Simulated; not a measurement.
# Magnetic state of VI3 from several starts

Wanted: the moments of VI3 and the energy of each order that was tried.

Calculated with an electronic-structure code; PBEsol with U = 3.2 eV on V d; plane-wave spin-polarised DFT, collinear, default PAW files, self-consistent single point.

In doubt: warnings of the run leave room for a lower electronic state, so energies may not be the lowest and differences between runs may mislead.

### 1. The starting structure

Symmetry: P6_3/mmc, No. 194, hexagonal system. The conventional cell has a = 10.631 Å, b = 10.631 Å, c = 3.670 Å, α = 90.00°, β = 90.00°, γ = 120.00°. Nearest to V lie 6 I at 2.78 Å. I has 2 V at 2.78 Å nearest. Farther neighbours and most contacts between anions are not listed.

This is not the lowest state: the start «ferro ++» had converged 44 meV an atom lower before its run was cut in a later stage, so the results are those of an excited state.

### 2. Start 1: ferro ++

All moments start parallel, the simplest order.

The input, input.yaml:

```yaml
crystal:
  lattice:
    - [10.6312528213, 0.0, 0.0]
    - [-5.3156264106, 9.2069350173, 0.0]
    - [0.0, 0.0, 3.67039334]
  atoms:
    - { symbol: V, position: [0.33333333, 0.66666667, 0.75], spin: 2.0 }
    - { symbol: V, position: [0.66666667, 0.33333333, 0.25], spin: 2.0 }
    - { symbol: I, position: [0.21976198, 0.43952395, 0.25] }
    - { symbol: I, position: [0.56047605, 0.78023802, 0.25] }
    - { symbol: I, position: [0.21976198, 0.78023802, 0.25] }
    - { symbol: I, position: [0.78023802, 0.56047605, 0.75] }
    - { symbol: I, position: [0.43952395, 0.21976198, 0.75] }
    - { symbol: I, position: [0.78023802, 0.21976198, 0.75] }
magnetization:
  spin_polarized: true
kpoints:
  mp_grid: { grid: [4, 4, 6] }
hamiltonian:
  xc: pbesol
  hubbard:
    sites: [{ species: V, l: d, u_eff: 3.2 }]
    projectors: ortho-atomic
scf:
  occupations: { method: fermi_dirac, width: 0.02 }
checkpoint:
  write: ground.run
  compress: false
  write_wavefunctions: false
  write_every: 100000
```

Launch:

```bash
> dft run input.yaml --threads 4 --pin off --max-ram 8192MiB --backend cpu --events-out ev --progress --plain --runs-dir out
```

Numbers of over 12 decimals in the logs are rounded to 6 here.

What it wrote:

```text
Engine: dft, x86_64-unknown-linux-gnu
Pseudopotentials: kind: paw
Pseudopotential: V, paw, valence charge 13, recommended cutoff 420 eV (normal), V.paw
Pseudopotential: I, paw, valence charge 17, recommended cutoff 420 eV (normal), I.paw
Functional definition: PBEsol
  exchange = pbesol_x
  correlation = pbesol_c
Crystal: 8 atoms, lattice volume = 359.263 Å³
Basis set: ecut = 420 eV, 7039 PW (Γ)
Bands: 80, of which v1, the nominal top of the filled ones, is band 64 counted from 1 (63 counted from 0)
Symmetry: 24 space group operations
Space group: P63/mmc (ITA 194), of the structure as read, at distance tolerance 7.1e-5 Å
Magnetic group: BNS 194.263 (UNI 1493), of the structure as read, at distance tolerance 7.1e-5 Å
k-points: 16 of 96
Non-local potential: V, projectors of the file, l = 0: 3, l = 1: 2, l = 2: 3, l = 3: 1
Non-local potential: I, projectors of the file, l = 0: 2, l = 1: 2, l = 2: 2, l = 3: 2
PAW form: soft (Blöchl's): semilocal exchange-correlation on the pseudo side does not see the compensation charge
PAW frozen core: V, regenerated for the run's functional, and the local potential with it (the file was generated under x = pbe(κ = 0.804, μ = 0.219515), c = pbe(β = 0.066725))
PAW frozen core: I, regenerated for the run's functional, and the local potential with it (the file was generated under x = pbe(κ = 0.804, μ = 0.219515), c = pbe(β = 0.066725))
PAW one-centre angular grid: V, 590 points (default); XC on 64 Gauss nodes
PAW one-centre angular grid: I, 590 points (default); XC on 64 Gauss nodes
Initial density: superposition of atomic densities (chi_scale 0.1, normalization cell, long waves kept (reshape's long-wave potential 0.19 eV rms))
Starting moments: Σ|m| = 4 μB on 2 of 8 sites
Initial wavefunctions: pseudopotential atomic-orbital guess
Functional: x = pbesol(κ = 0.804, μ = 0.123457), c = pbesol(β = 0.046)
SCF iter   1: F=—  HF=-50373.519690 eV  |F-HF|=—  |Δ(HF+E_count)|=         —  Δρ=9.53e-2 (↑9.53e-2 ↓6.22e-2)  dr2=1.94e2  dr2_m=1.06e0  M=4.616 μB ∫|m|=6.143 μB  β_m=1.00  ethr=3.10e-3  ⟨swp⟩=8.6  Hψ=10776  notcnv=0  defer=36
preconditioner: auto → none  [metal: Δε(μ)=0.001 eV  Ē_g=7.902 eV  σ=0.020 eV  W_gap=0.02  n_scr=74 (ndim 8)  ℏωp=14.1 eV  f_vac=0.256  D(μ)=9.89/eV (n_scr^D=74)  sad-step TF]
SCF iter   2: F=—  HF=-50364.031882 eV  |F-HF|=—  |Δ(HF+E_count)|=    9.49e0  Δρ=4.32e-2 (↑4.32e-2 ↓1.86e-2)  dr2=1.12e1  dr2_m=6.21e-1  M=4.000 μB ∫|m|=5.343 μB  β_m=0.30  ethr=3.10e-3  ⟨swp⟩=5.0  Hψ=6148  notcnv=0  defer=185
SCF iter   3: F=—  HF=-50362.270868 eV  |F-HF|=—  |Δ(HF+E_count)|=    1.76e0  Δρ=2.51e-2 (↑2.51e-2 ↓1.31e-2)  dr2=5.66e0  dr2_m=1.92e-1  M=4.000 μB ∫|m|=5.448 μB  β_m=1.00  ethr=3.10e-3  ⟨swp⟩=3.6  Hψ=4881  notcnv=0  defer=261
[...]
SCF iter   5: F=—  HF=-50362.103899 eV  |F-HF|=—  |Δ(HF+E_count)|=   1.01e-1  Δρ=9.39e-3 (↑9.39e-3 ↓2.31e-3)  dr2=3.33e-1  dr2_m=9.84e-2  M=4.000 μB ∫|m|=6.836 μB  β_m=1.00  ethr=7.38e-4  ⟨swp⟩=3.2  Hψ=3977  notcnv=0  defer=318
SCF iter   6: F=—  HF=-50362.141049 eV  |F-HF|=—  |Δ(HF+E_count)|=   3.71e-2  Δρ=2.99e-3 (↑2.99e-3 ↓5.84e-4)  dr2=6.71e-2  dr2_m=6.89e-3  M=4.000 μB ∫|m|=6.649 μB  β_m=0.30  ethr=2.60e-4  ⟨swp⟩=3.6  Hψ=4628  notcnv=0  defer=310
SCF iter   7: F=—  HF=-50362.196504 eV  |F-HF|=—  |Δ(HF+E_count)|=   5.55e-2  Δρ=1.20e-3 (↑1.20e-3 ↓3.41e-4)  dr2=8.15e-3  dr2_m=9.19e-4  M=4.000 μB ∫|m|=6.727 μB  β_m=1.00  ethr=5.24e-5  ⟨swp⟩=2.3  Hψ=2694  notcnv=0  defer=306
SCF iter   8: F=—  HF=-50362.231586 eV  |F-HF|=—  |Δ(HF+E_count)|=   3.51e-2  Δρ=8.57e-4 (↑8.57e-4 ↓4.06e-4)  dr2=6.22e-3  dr2_m=8.13e-4  M=4.000 μB ∫|m|=6.803 μB  β_m=1.00  ethr=6.37e-6  ⟨swp⟩=2.4  Hψ=4792  notcnv=0  defer=302
SCF iter   9: F=—  HF=-50362.248826 eV  |F-HF|=—  |Δ(HF+E_count)|=   1.72e-2  Δρ=5.66e-4 (↑5.66e-4 ↓1.29e-4)  dr2=1.55e-3  dr2_m=1.66e-4  M=4.000 μB ∫|m|=6.819 μB  β_m=1.00  ethr=4.86e-6  ⟨swp⟩=2.1  Hψ=3111  notcnv=0  defer=302
SCF iter  10: F=—  HF=-50362.259616 eV  |F-HF|=—  |Δ(HF+E_count)|=   1.08e-2  Δρ=3.40e-4 (↑3.40e-4 ↓1.07e-4)  dr2=3.37e-4  dr2_m=5.15e-5  M=4.000 μB ∫|m|=6.818 μB  β_m=0.30  ethr=1.21e-6  ⟨swp⟩=2.3  Hψ=3688  notcnv=0  defer=294
[...]
spin-set hold released at iteration 10 (site moments contracting): the magnetisation degrees of freedom join the quasi-Newton model from the next iteration; the mixer history was flushed
[...]
SCF 1 converged in 18 iterations: F = -50362.275825 eV  dr2 = 1.92e-8
[...]
Symmetry: 8 space group operations
k-points: 28 of 96
[...]
Starting moments: Σ|m| = 4 μB on 2 of 8 sites; this step starts from the density that it was given
[...]
spin=Collinear: Resta preconditioning applied to the charge; magnetization (m = ρ↑ − ρ↓) channel mixes plain (no charge-response kernel on spin).
[...]
SCF 2 converged in 8 iterations: F = -50362.651118 eV  dr2 = 1.71e-8
[...]
spin=Collinear: Resta preconditioning applied to the charge; magnetization (m = ρ↑ − ρ↓) channel mixes plain (no charge-response kernel on spin).
[...]
SCF 3 converged in 8 iterations: F = -50362.650988 eV  dr2 = 4.80e-9
[...]
spin=Collinear: Resta preconditioning applied to the charge; magnetization (m = ρ↑ − ρ↓) channel mixes plain (no charge-response kernel on spin).
[...]
SCF 4 converged in 7 iterations: F = -50362.275825 eV  dr2 = 1.13e-8
[...]
eigensolver tolerance schedule: the retry pair's looser diagonalisation over-reported the residual by 99411.22 of it (diagonalisation noise at an unbounded share of the residual, at the tolerance the schedule requests for it); recorded, not acted on — ethr = c·dr2/N_el stays at c = 1.0e-1
[...]
spin=Collinear: Resta preconditioning applied to the charge; magnetization (m = ρ↑ − ρ↓) channel mixes plain (no charge-response kernel on spin).
[...]
SCF 5 converged in 3 iterations: F = -50362.651118 eV  dr2 = 7.92e-10
Symmetry: 4 space group operations
k-points: 28 of 96 (time reversal used)
[...]
spin=Collinear: Resta preconditioning applied to the charge; magnetization (m = ρ↑ − ρ↓) channel mixes plain (no charge-response kernel on spin).
[...]
```

The job ended after 8.3 min (4 threads of Intel Xeon Platinum 8488C (Sapphire Rapids), shared host; peak memory 4.6 GiB).

The column dr2 measures how far the density is from self-consistency, as an energy; F and HF (Harris–Foulkes) agree once it is small.

The run was cut off at its time limit.

### 3. Order 2, typed as antiferro q=(0,0,1/2) +−+−

Wavevectors q are in fractions of the reciprocal vectors of the first cell as typed.

Opposed moments come next; the k mesh has the same density, so that energies compare.

This order needs a doubled cell of 16 atoms.

The input, input.yaml:

```yaml
crystal:
  lattice:
    - [10.6312528213, 0.0, 0.0]
    - [-5.3156264106, 9.2069350173, 0.0]
    - [0.0, 0.0, 7.34078668]
  atoms:
    - { symbol: V, position: [0.33333333, 0.66666667, 0.375], spin: 2.0 }
    - { symbol: V, position: [0.33333333, 0.66666667, 0.875], spin: -2.0 }
    - { symbol: V, position: [0.66666667, 0.33333333, 0.125], spin: 2.0 }
    - { symbol: V, position: [0.66666667, 0.33333333, 0.625], spin: -2.0 }
    - { symbol: I, position: [0.21976198, 0.43952395, 0.125] }
    - { symbol: I, position: [0.21976198, 0.43952395, 0.625] }
    - { symbol: I, position: [0.56047605, 0.78023802, 0.125] }
    - { symbol: I, position: [0.56047605, 0.78023802, 0.625] }
    - { symbol: I, position: [0.21976198, 0.78023802, 0.125] }
    - { symbol: I, position: [0.21976198, 0.78023802, 0.625] }
    - { symbol: I, position: [0.78023802, 0.56047605, 0.375] }
    - { symbol: I, position: [0.78023802, 0.56047605, 0.875] }
    - { symbol: I, position: [0.43952395, 0.21976198, 0.375] }
    - { symbol: I, position: [0.43952395, 0.21976198, 0.875] }
    - { symbol: I, position: [0.78023802, 0.21976198, 0.375] }
    - { symbol: I, position: [0.78023802, 0.21976198, 0.875] }
magnetization:
  spin_polarized: true
kpoints:
  mp_grid: { grid: [4, 4, 3] }
hamiltonian:
  xc: pbesol
  hubbard:
    sites: [{ species: V, l: d, u_eff: 3.2 }]
    projectors: ortho-atomic
scf:
  occupations: { method: fermi_dirac, width: 0.02 }
checkpoint:
  write: ground.run
  compress: false
  write_wavefunctions: false
  write_every: 100000
output:
  write_density: true
  write_potential: true
  elf: true
  volumetric_format: npy
```

What it wrote:

```text
[...]
Crystal: 16 atoms, lattice volume = 718.525 Å³
Basis set: ecut = 420 eV, 14071 PW (Γ)
Bands: 159, of which v1, the nominal top of the filled ones, is band 128 counted from 1 (127 counted from 0)
Symmetry: 12 space group operations
[...]
k-points: 9 of 48
[...]
Starting moments: Σ|m| = 8 μB on 4 of 16 sites
Starting magnetic order: antiferromagnet; a translation exchanges its spin sublattices: spin-degenerate at every k-point
[...]
SCF iter   1: F=—  HF=-100747.069657 eV  |F-HF|=—  |Δ(HF+E_count)|=         —  Δρ=8.37e-2 (↑8.37e-2 ↓8.37e-2)  dr2=4.26e2  dr2_m=1.55e0  M=0.000 μB ∫|m|=11.572 μB  β_m=1.00  ethr=3.10e-3  ⟨swp⟩=6.2  Hψ=5560  notcnv=0  defer=102
[...]
SCF iter  16: F=—  HF=-100724.143920 eV  |F-HF|=—  |Δ(HF+E_count)|=   1.43e-3  Δρ=1.24e-4 (↑1.24e-4 ↓1.24e-4)  dr2=3.28e-4  dr2_m=2.43e-5  M=0.000 μB ∫|m|=12.111 μB  β_m=0.30  ethr=1.06e-7  ⟨swp⟩=2.0  Hψ=2347  notcnv=0  defer=225
[...]
spin-set hold released at iteration 16 (site moments' squared step at or under half its running peak, from the soft ceiling on): the magnetisation degrees of freedom join the quasi-Newton model from the next iteration; the mixer history was flushed
SCF iter  17: F=—  HF=-100724.144901 eV  |F-HF|=—  |Δ(HF+E_count)|=   9.82e-4  Δρ=1.42e-4 (↑1.42e-4 ↓1.42e-4)  dr2=6.34e-4  dr2_m=3.96e-5  M=0.000 μB ∫|m|=12.093 μB  β_m=0.43  ethr=1.06e-7  ⟨swp⟩=2.0  Hψ=2376  notcnv=0  defer=225
[...]
SCF iter  24: F=-100724.146496 eV  HF=-100724.146496 eV  |F-HF|=2.06e-8  |Δ(HF+E_count)|=   4.47e-8  Δρ=1.10e-6 (↑1.10e-6 ↓1.10e-6)  dr2=7.70e-9  dr2_m=4.51e-9  M=0.000 μB ∫|m|=12.088 μB  ethr=3.91e-11  ⟨swp⟩=16.4  Hψ=8049  notcnv=0
SCF 1 converged in 24 iterations: F = -100724.146496 eV  dr2 = 7.70e-9
[...]
Symmetry: 4 space group operations
k-points: 17 of 48
[...]
the translation (0, 0, 0.5) carries every atom to within crystal.symmetry.tolerance of an atom of its element with the starting moment reversed, but both spin channels are solved: the run starts from a saved state that isn't shown to keep it, or this solve from the single point that its walk made first
[...]
SCF iter   2: F=-100724.146496 eV  HF=-100724.146496 eV  |F-HF|=0.00e0  |Δ(HF+E_count)|=   4.94e-8  Δρ=9.55e-7 (↑9.55e-7 ↓9.55e-7)  dr2=1.95e-8  dr2_m=2.76e-9  M=-0.000 μB ∫|m|=12.088 μB  ethr=3.11e-12  ⟨swp⟩=1.0  Hψ=19664  notcnv=0
SCF 2 converged in 2 iterations: F = -100724.146496 eV  dr2 = 1.95e-8
WARN: an SCF from ferromagnetic starting moments (-2.41, -2.41, -2.41, -2.41, 0.00, 0.00, 0.00, 0.00, 0.00, 0.00, 0.00, 0.00, 0.00, 0.00, 0.00, 0.00 Bohr magnetons, atom by atom) was not made, by what the run has read of turns of its moments that order reads lower: the deck asks for what bars it, or types moments that do (magnetization.spin_polarized, in the input reference, names some of the keys), or the run goes b [...]
WARN: The output density's exchange-correlation potential varies sharply where the density is thin. Do not read a vacuum level from v_tot or v_xc, or from such a field of the output density. On a cell that repeats whose density bears no net charge and no dipole along the vacuum's axis use v_es (v_loc + v_h of the components); under efield.dipole_correction with no amplitude use v_es + v_field, which holds any externa [...]
SCF converged after 24 iterations
Magnetization: 0.0000 μB (128.0000 up, 128.0000 down)
Absolute magnetization: 12.0845 μB (∫|ρ↑−ρ↓|, with the PAW one-centre terms)
[...]
Per-site moments (μB) at R_I (Å): [(2.331638, 1.147717), (-2.331638, 1.147717), (2.331638, 1.147717), (-2.331638, 1.147717), (0.00351256, 1.147717), (-0.00351256, 1.147717), (0.00351256, 1.147717), (-0.00351256, 1.147717), (0.00351256, 1.147717), (-0.00351256, 1.147717), (0.00351256, 1.147717), (-0.00351256, 1.147717), (0.00351256, 1.147717), (-0.00351256, 1.147717), (0.00351256, 1.147717), (-0.00351256, 1.147717)]
Free energy (F): -100724.146496 eV
[...]
Internal energy: -100724.111208 eV  (E = F + TS)
E sigma→0 (E₀):  -100724.128852 eV
Entropy (-TS):   -0.035288 eV (-2.206 meV/atom)
Fermi energy:    3.642334 eV
[...]
--- Band table (eV; the first three rows and the last of 18) ---
  k-point 0 ↑: bands = [... 124 lower, 3.1357, 3.2492, 3.2893, 3.2893, 3.6313, 3.6313, 5.7384, 5.7384, ... 27 higher]
  k-point 1 ↑: bands = [... 124 lower, 3.3117, 3.3620, 3.6059, 3.6059, 3.7775, 3.7775, 5.3114, 5.3114, ... 27 higher]
  k-point 2 ↑: bands = [... 124 lower, 3.1230, 3.1329, 3.2918, 3.3020, 3.5669, 3.6554, 5.7283, 5.7395, ... 27 higher]
  k-point 8 ↓: bands = [... 124 lower, 2.9327, 3.1175, 3.5959, 3.6628, 3.7234, 3.8094, 5.2820, 5.3578, ... 27 higher]
Occupation matrices written to <dir>
```

The job ended after 76 s (4 threads; peak memory 4.3 GiB).

Site moment by atom:

```tsv
atom	site moment (μB)
V1	2.33
V2	-2.33
V3	2.33
V4	-2.33
I5	0.00
I6	0.00
I7	0.00
I8	0.00
I9	0.00
I10	0.00
I11	0.00
I12	0.00
I13	0.00
I14	0.00
I15	0.00
I16	0.00
```

The run ends antiferromagnetic, with moments up to 2.33 μB.

### 4. Run 3 (antiferro q=(0,1/2,0) +−+−)

A self-consistent run from these starting moments shows which magnetic state they lead to.

The shells start from the occupation matrices of the lowest run so far, in the hope that the orders share one orbital state.

The cell is doubled to 16 atoms to hold this order.

This run holds the same structure in another cell (b 10.631 → 21.263 Å, c 7.341 → 3.670 Å).

The input, input.yaml:

```yaml
crystal:
  lattice:
    - [10.6312528213, 0.0, 0.0]
    - [-10.6312528212, 18.4138700346, 0.0]
    - [0.0, 0.0, 3.67039334]
  atoms:
    - { symbol: V, position: [0.33333333, 0.333333335, 0.75], spin: 2.0 }
    - { symbol: V, position: [0.33333333, 0.833333335, 0.75], spin: -2.0 }
    - { symbol: V, position: [0.66666667, 0.166666665, 0.25], spin: 2.0 }
    - { symbol: V, position: [0.66666667, 0.666666665, 0.25], spin: -2.0 }
    - { symbol: I, position: [0.21976198, 0.219761975, 0.25] }
    - { symbol: I, position: [0.21976198, 0.719761975, 0.25] }
    - { symbol: I, position: [0.56047605, 0.39011901, 0.25] }
    - { symbol: I, position: [0.56047605, 0.89011901, 0.25] }
    - { symbol: I, position: [0.21976198, 0.39011901, 0.25] }
    - { symbol: I, position: [0.21976198, 0.89011901, 0.25] }
    - { symbol: I, position: [0.78023802, 0.280238025, 0.75] }
    - { symbol: I, position: [0.78023802, 0.780238025, 0.75] }
    - { symbol: I, position: [0.43952395, 0.10988099, 0.75] }
    - { symbol: I, position: [0.43952395, 0.60988099, 0.75] }
    - { symbol: I, position: [0.78023802, 0.10988099, 0.75] }
    - { symbol: I, position: [0.78023802, 0.60988099, 0.75] }
magnetization:
  spin_polarized: true
kpoints:
  mp_grid: { grid: [4, 2, 6] }
hamiltonian:
  xc: pbesol
  hubbard:
    occupation_matrices:
      a0_more:
        matrix:
          - [0.9853, 0.0, 0.0, 0.0, 0.0]
          - [0.0, 0.342, 0.0, 0.0, -0.0021]
          - [0.0, 0.0, 0.342, -0.0021, 0.0]
          - [0.0, 0.0, -0.0021, 0.7532, 0.0]
          - [0.0, -0.0021, 0.0, 0.0, 0.7532]
      a0_less:
        matrix:
          - [0.0381, 0.0, 0.0, 0.0, 0.0]
          - [0.0, 0.1785, 0.0, 0.0, 0.0002]
          - [0.0, 0.0, 0.1785, 0.0002, 0.0]
          - [0.0, 0.0, 0.0002, 0.0613, 0.0]
          - [0.0, 0.0002, 0.0, 0.0, 0.0613]
      a1_more:
        matrix:
          - [0.9853, 0.0, 0.0, 0.0, 0.0]
          - [0.0, 0.342, 0.0, 0.0, -0.0021]
          - [0.0, 0.0, 0.342, -0.0021, 0.0]
          - [0.0, 0.0, -0.0021, 0.7532, 0.0]
          - [0.0, -0.0021, 0.0, 0.0, 0.7532]
      a1_less:
        matrix:
          - [0.0381, 0.0, 0.0, 0.0, 0.0]
          - [0.0, 0.1785, 0.0, 0.0, 0.0002]
          - [0.0, 0.0, 0.1785, 0.0002, 0.0]
          - [0.0, 0.0, 0.0002, 0.0613, 0.0]
          - [0.0, 0.0002, 0.0, 0.0, 0.0613]
    sites:
      - { site: 0, l: d, u_eff: 3.2, starting_ns: [{ spin: up, occupation_matrix: a0_more }, { spin: down, occupation_matrix: a0_less }] }
      - { site: 1, l: d, u_eff: 3.2, starting_ns: [{ spin: up, occupation_matrix: a0_less }, { spin: down, occupation_matrix: a0_more }] }
      - { site: 2, l: d, u_eff: 3.2, starting_ns: [{ spin: up, occupation_matrix: a1_more }, { spin: down, occupation_matrix: a1_less }] }
      - { site: 3, l: d, u_eff: 3.2, starting_ns: [{ spin: up, occupation_matrix: a1_less }, { spin: down, occupation_matrix: a1_more }] }
    projectors: ortho-atomic
scf:
  occupations: { method: fermi_dirac, width: 0.02 }
  lower_state_search: "off"
checkpoint:
  write: ground.run
  compress: false
  write_wavefunctions: false
  write_every: 100000
```

What it wrote:

```text
[...]
--- Specified on-site occupations, and those of the state reported ---
  electrons in the specified blocks: 14.7736 specified, 14.7867 found
  site 1 (l=d) ↓: largest change of an orbital's occupation 0.0348; electrons 3.1757 specified, 3.1918 found; spectral distance 0.0498
[...]
site 0 (l=d) ↑: largest change of an orbital's occupation 0.0348; electrons 3.1757 specified, 3.1918 found; spectral distance 0.0498
[...]
Occupation matrices written to <dir>
[key lines of the parts left out:]
SCF converged after 28 iterations
Magnetization: 0.0000 μB (128.0000 up, 128.0000 down)
Free energy (F): -100724.557379 eV
Fermi energy:    3.639083 eV
```

Run time: 1.9 min. Hardware: 4 threads; peak memory 5 GiB.

Site moment by atom:

```tsv
atom	site moment (μB)
V1	2.36
V2	-2.36
V3	2.36
V4	-2.36
I5	-0.16
I6	0.16
I7	-0.15
I8	0.15
I9	-0.15
I10	0.15
I11	-0.16
I12	0.16
I13	-0.15
I14	0.15
I15	-0.15
I16	0.15
```

The program warns that the typed orbital occupations were not kept in this run.

The run ends antiferromagnetic, with moments up to 2.36 μB.

[end of part 1 of 2]

[Logs and program files are shortened in this print: banners, set-up blocks, solver, clock and traceback lines can be left out without a mark of their own.]

[Logs are printed without paths, hosts, clocks, repeated set-up lines and the standing remarks that a program may print on its own settings, such as how far it seeks lower states.]

[Hosts, paths, dates, database ids (printed as entryN), source tags and the programs' standing remarks are cut or masked in the printed files.]

[Where a cell is said to come from a database of computed structures, the database is the Materials Project.]
